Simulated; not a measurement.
# TiO2: band edges, effective masses and transport

How do electrons and holes move in TiO2? Find the band edges, their curvature and the transport coefficients against doping.

Method: DFT PBEsol, scalar-relativistic, plane waves, PAW; PAW set soft_1.

**1. Starting point**

It takes space group Pnma (No. 62, orthorhombic). The conventional cell has a = 9.459 Å, b = 2.958 Å, c = 4.902 Å, α = 90.00°, β = 90.00°, γ = 90.00°. Ti has 6 O at 1.91 to 2.05 Å nearest. Nearest to O lie 3 Ti at 1.91 to 2.00 Å. Nearest to O lie 3 Ti at 1.94 to 2.05 Å. Farther neighbours and most contacts between anions are not listed.

As a file:

```cif
data_structure
_symmetry_space_group_name_H-M 'P 1'
_symmetry_Int_Tables_number 1
_cell_length_a 9.4590
_cell_length_b 2.9585
_cell_length_c 4.9022
_cell_angle_alpha 90.000
_cell_angle_beta 90.000
_cell_angle_gamma 90.000
_cell_volume 137.19
loop_
_atom_site_label
_atom_site_type_symbol
_atom_site_fract_x
_atom_site_fract_y
_atom_site_fract_z
_atom_site_occupancy
Ti1 Ti 0.13690 0.25000 0.93537 1
Ti2 Ti 0.86310 0.75000 0.06463 1
Ti3 Ti 0.36310 0.75000 0.43537 1
Ti4 Ti 0.63690 0.25000 0.56463 1
O5 O 0.26630 0.25000 0.63650 1
O6 O 0.73370 0.75000 0.36350 1
O7 O 0.23370 0.75000 0.13650 1
O8 O 0.76630 0.25000 0.86350 1
O9 O 0.97240 0.25000 0.20840 1
O10 O 0.02760 0.75000 0.79160 1
O11 O 0.52760 0.75000 0.70840 1
O12 O 0.47240 0.25000 0.29160 1
```

**2. A first look on a coarse mesh**

A coarse mesh with broad smearing shows cheaply whether there is a gap and how far the cell is from rest. The later settings follow from it.

The input, input.yaml:

```yaml
crystal:
  lattice:
    - [9.459, 0.0, 0.0]
    - [0.0, 2.9585, 0.0]
    - [0.0, 0.0, 4.9022]
  atoms:
    - { symbol: Ti, position: [0.1369, 0.25, 0.93537] }
    - { symbol: Ti, position: [0.8631, 0.75, 0.06463] }
    - { symbol: Ti, position: [0.3631, 0.75, 0.43537] }
    - { symbol: Ti, position: [0.6369, 0.25, 0.56463] }
    - { symbol: O, position: [0.2663, 0.25, 0.6365] }
    - { symbol: O, position: [0.7337, 0.75, 0.3635] }
    - { symbol: O, position: [0.2337, 0.75, 0.1365] }
    - { symbol: O, position: [0.7663, 0.25, 0.8635] }
    - { symbol: O, position: [0.9724, 0.25, 0.2084] }
    - { symbol: O, position: [0.0276, 0.75, 0.7916] }
    - { symbol: O, position: [0.5276, 0.75, 0.7084] }
    - { symbol: O, position: [0.4724, 0.25, 0.2916] }
kpoints:
  mp_grid: { grid: [2, 6, 4] }
hamiltonian:
  xc: pbesol
  pseudopotentials: { kind: paw, paw: { folder: soft_1 }, xc_functional: pbe }
scf:
  occupations: { method: gaussian, width: 0.1 }
output:
  forces: true
  stress: true
  eigenvalues: true
basis:
  ecutwfc: 600.0
```

Launch:

```
> dft run input.yaml --threads 4 --pin off --max-ram 16384MiB --backend cpu --events-out ev --progress --plain --runs-dir out
```

Numbers of over 12 decimals in the logs are rounded to 6 here.

What it wrote:

```text
Engine: dft, aarch64-unknown-linux-gnu
Pseudopotentials: kind: paw
Pseudopotential: Ti, paw, valence charge 12, recommended cutoff 420 eV (normal), soft_1/Ti.paw
Pseudopotential: O, paw, valence charge 6, recommended cutoff 420 eV (normal), soft_1/O.paw
Functional definition: PBEsol
  exchange = pbesol_x
  correlation = pbesol_c
Crystal: 12 atoms, lattice volume = 137.185 Å³
Basis set: ecut = 600 eV, 4569 PW (Γ), exchange–correlation on 160×48×80 points (8 copies of the dense FFT grid, shifted against one another)
Bands: 60, of which v1, the nominal top of the filled ones, is band 48 counted from 1 (47 counted from 0)
Symmetry: 8 space group operations
Space group: Pnma (ITA 62), of the structure as read, at distance tolerance 5.2e-5 Å
k-points: 24 of 48
Non-local potential: Ti, projectors of the file, l = 0: 3, l = 1: 2, l = 2: 3, l = 3: 1
Non-local potential: O, projectors of the file, l = 0: 2, l = 1: 2, l = 2: 1
PAW form: soft (Blöchl's): semilocal exchange-correlation on the pseudo side does not see the compensation charge
PAW frozen core: Ti, regenerated for the run's functional, and the local potential with it (the file was generated under x = pbe(κ = 0.804, μ = 0.219515), c = pbe(β = 0.066725))
PAW frozen core: O, regenerated for the run's functional, and the local potential with it (the file was generated under x = pbe(κ = 0.804, μ = 0.219515), c = pbe(β = 0.066725))
PAW one-centre angular grid: Ti, 590 points (default); XC on 64 Gauss nodes
PAW one-centre angular grid: O, 110 points (default); XC on 64 Gauss nodes
Initial density: superposition of atomic densities (chi_scale 0.1, normalization cell, long waves kept (reshape's long-wave potential 0.02 eV rms))
Initial wavefunctions: pseudopotential atomic-orbital guess
Functional: x = pbesol(κ = 0.804, μ = 0.123457), c = pbesol(β = 0.046)
SCF iter   1: F=—  HF=-14399.638842 eV  |F-HF|=—  |Δ(HF+E_count)|=         —  Δρ=5.05e-2  dr2=4.28e0  ethr=3.10e-3  ⟨swp⟩=5.2  Hψ=4951  notcnv=0
preconditioner: auto → Resta (q_TF=auto, 2.571 Å⁻¹)  ε∞=8.3  [insulator: Δε(μ)=2.344 eV  Ē_g=9.356 eV  σ=0.100 eV  W_gap=1.00  n_scr=44 (ndim 8)  ℏωp=25.4 eV  f_vac=0.006  D(μ)=0.00/eV (n_scr^D=0)  ε∞_Penn≈8.3]
SCF iter   2: F=—  HF=-14399.167219 eV  |F-HF|=—  |Δ(HF+E_count)|=   4.72e-1  Δρ=3.08e-2  dr2=1.76e0  ethr=3.10e-3  ⟨swp⟩=2.2  Hψ=1940  notcnv=0  defer=125
SCF iter   3: F=—  HF=-14398.798443 eV  |F-HF|=—  |Δ(HF+E_count)|=   3.69e-1  Δρ=6.54e-3  dr2=8.93e-2  ethr=1.83e-3  ⟨swp⟩=2.0  Hψ=2236  notcnv=0  defer=128
SCF iter   4: F=—  HF=-14398.809828 eV  |F-HF|=—  |Δ(HF+E_count)|=   1.14e-2  Δρ=2.39e-3  dr2=1.50e-2  ethr=9.30e-5  ⟨swp⟩=2.2  Hψ=1940  notcnv=0  defer=128
SCF iter   5: F=—  HF=-14398.817031 eV  |F-HF|=—  |Δ(HF+E_count)|=   7.20e-3  Δρ=9.95e-4  dr2=1.94e-3  ethr=1.56e-5  ⟨swp⟩=2.0  Hψ=1949  notcnv=0  defer=80
automatic band count: iteration 5 solves 58 bands in place of 60: the levels show a gap, and the empty bands left out lie too high to hold charge; the band table lists the bands solved (type scf.n_extra_bands for more)
SCF iter   6: F=—  HF=-14398.818240 eV  |F-HF|=—  |Δ(HF+E_count)|=   1.21e-3  Δρ=2.61e-4  dr2=8.79e-5  ethr=2.02e-6  ⟨swp⟩=2.0  Hψ=1936  notcnv=0  defer=80
SCF iter   7: F=—  HF=-14398.818217 eV  |F-HF|=—  |Δ(HF+E_count)|=   2.26e-5  Δρ=6.47e-5  dr2=9.88e-6  ethr=9.15e-8  ⟨swp⟩=2.0  Hψ=2158  notcnv=0  defer=80
SCF iter   8: F=—  HF=-14398.818221 eV  |F-HF|=—  |Δ(HF+E_count)|=   3.67e-6  Δρ=1.90e-5  dr2=6.20e-7  ethr=1.03e-8  ⟨swp⟩=2.0  Hψ=1887  notcnv=0  defer=80
SCF iter   9: F=—  HF=-14398.818221 eV  |F-HF|=—  |Δ(HF+E_count)|=   2.30e-7  Δρ=8.15e-6  dr2=1.11e-7  ethr=1.04e-10  ⟨swp⟩=11.6  Hψ=6200  notcnv=0
SCF iter  10: F=-14398.818221 eV  HF=-14398.818221 eV  |F-HF|=2.20e-9  |Δ(HF+E_count)|=   5.29e-8  Δρ=3.79e-6  dr2=1.45e-8  ethr=1.04e-10  ⟨swp⟩=4.1  Hψ=4517  notcnv=0
SCF 1 converged in 10 iterations: F = -14398.818221 eV  dr2 = 1.45e-8
  greatest PAW one-centre occupation: 0.998 electrons in one spin orbital (limit 2), on the Ti atom at site 3 (counted from 0), in its partial waves of l = 0
SCF converged after 10 iterations
Free energy (F): -14398.818221 eV
Harris-Foulkes:  -14398.818221 eV  (|F-HF|=2.20e-9)
Internal energy: -14398.818221 eV  (E = F + TS)
E sigma→0 (E₀):  -14398.818221 eV
Fermi energy:    8.322190 eV
--- Per-component energies (eV) ---
  E_band       = -936.169281
  E_kinetic    = 2453.132700
  E_local      = -7564.420388  (includes V_loc(G=0)·N_el)
  E_nonlocal   = 654.230170
  E_hartree    = 2925.126792
  E_xc         = -1027.598434
  E_vxc        = -1306.992088  (∫ρ·V_xc dr)
  E_paw        = -5313.001669  (= ΣΔE_a)
  E_vpaw       = -1022.377796  (= ΣTr[D̂ρ^β])
  E_aug_tail   = 0.001465  (compensation charges beyond the density's cutoff)
  E_ewald      = -6527.128698
  E_core_change = 0.839841  (= ΣΔE_core)
  E_smearing   = -0.000000  (= −TS)
  E_closure    = 0.000000  (closes the sum)
  Σ components = -14398.818221   (vs F -14398.818221, Δ=0.00e0)
--- Forces (eV/Å), atoms counted from 1 ---
  atom   1  Ti    -0.29950546     0.00000000    -0.18999858
  atom   2  Ti     0.29950546     0.00000000     0.18999858
  atom   3  Ti     0.29950546     0.00000000    -0.18999858
  atom   4  Ti    -0.29950546     0.00000000     0.18999858
  atom   5  O      0.07388910     0.00000000    -0.00776443
  atom   6  O     -0.07388910     0.00000000     0.00776443
  atom   7  O     -0.07388910     0.00000000    -0.00776443
  atom   8  O      0.07388910     0.00000000     0.00776443
  atom   9  O     -0.27475159     0.00000000    -0.55800586
  atom  10  O      0.27475159     0.00000000     0.55800586
  atom  11  O      0.27475159     0.00000000    -0.55800586
  atom  12  O     -0.27475159     0.00000000     0.55800586
  max |Σ_I F_I| component: 1.11e-16 eV/Å
--- Stress (GPa, compression-positive) ---
       -4.819608      -0.000000      -0.000000
       -0.000000      -4.827390       0.000000
       -0.000000       0.000000      -3.986639
  P = ⅓ Tr σ = -4.5445 GPa (-45.445 kbar)
--- Band table (eV; the first three rows and the last of 24) ---
  k-point 0: bands = [... 44 lower, 6.5629, 6.8155, 6.9075, 7.0752, 9.5829, 9.7624, 9.7843, 10.0218, ... 6 higher]
  k-point 1: bands = [... 44 lower, 6.4214, 6.4857, 6.7297, 6.7437, 9.6301, 9.8428, 9.8536, 9.9346, ... 6 higher]
  k-point 2: bands = [... 44 lower, 6.3239, 6.3239, 6.4160, 6.4160, 9.7597, 9.7597, 9.9264, 9.9264, ... 6 higher]
  k-point 23: bands = [... 44 lower, 6.3428, 6.3428, 6.3428, 6.3428, 9.8987, 9.8987, 9.8987, 9.8987, ... 6 higher]
```

Run time: 6.5 s. Hardware: 4 threads of Arm Neoverse V2, shared host; peak memory 0.74 GiB.

The column dr2 measures how far the density is from self-consistency, as an energy; F and HF (Harris–Foulkes) agree once it is small.

A gap read on the k-mesh alone can miss the band edges.

Numbers from this step:

| Item | Value |
| --- | --- |
| free energy | -14398.8182 eV |
| pressure | -4.545 GPa |
| energy per atom | -1199.9015 eV |
| volume per atom | 11.43 Å³/atom |
| VBM k | 0, 0, 0 |
| CBM k | 0, 0.3333, 0 |
| gap on the ground-state mesh | 2.497 eV |
| direct gap on the ground-state mesh | 2.508 eV |

Force by atom:

| atom | x (eV/Å) | y (eV/Å) | z (eV/Å) | size |
| --- | --- | --- | --- | --- |
| Ti1 | -0.300 | 0.000 | -0.190 | 0.355 |
| Ti2 | 0.300 | 0.000 | 0.190 | 0.355 |
| Ti3 | 0.300 | 0.000 | -0.190 | 0.355 |
| Ti4 | -0.300 | 0.000 | 0.190 | 0.355 |
| O5 | 0.074 | 0.000 | -0.008 | 0.074 |
| O6 | -0.074 | 0.000 | 0.008 | 0.074 |
| O7 | -0.074 | 0.000 | -0.008 | 0.074 |
| O8 | 0.074 | 0.000 | 0.008 | 0.074 |
| O9 | -0.275 | 0.000 | -0.558 | 0.622 |
| O10 | 0.275 | 0.000 | 0.558 | 0.622 |
| O11 | 0.275 | 0.000 | -0.558 | 0.622 |
| O12 | -0.275 | 0.000 | 0.558 | 0.622 |

The cell starts stretched (-4.5 GPa), and the mesh shows a gap of 2.50 eV.

(Part 1 of 4 ends here.)

[Launcher and loader lines and one remark on files are left out of these logs.]

[Logs are printed without paths, hosts, clocks, repeated set-up lines and the standing remarks that a program may print on its own settings, such as how far it seeks lower states.]

[Hosts, paths, dates, database ids (printed as entryN), source tags and the programs' standing remarks are cut or masked in the printed files.]
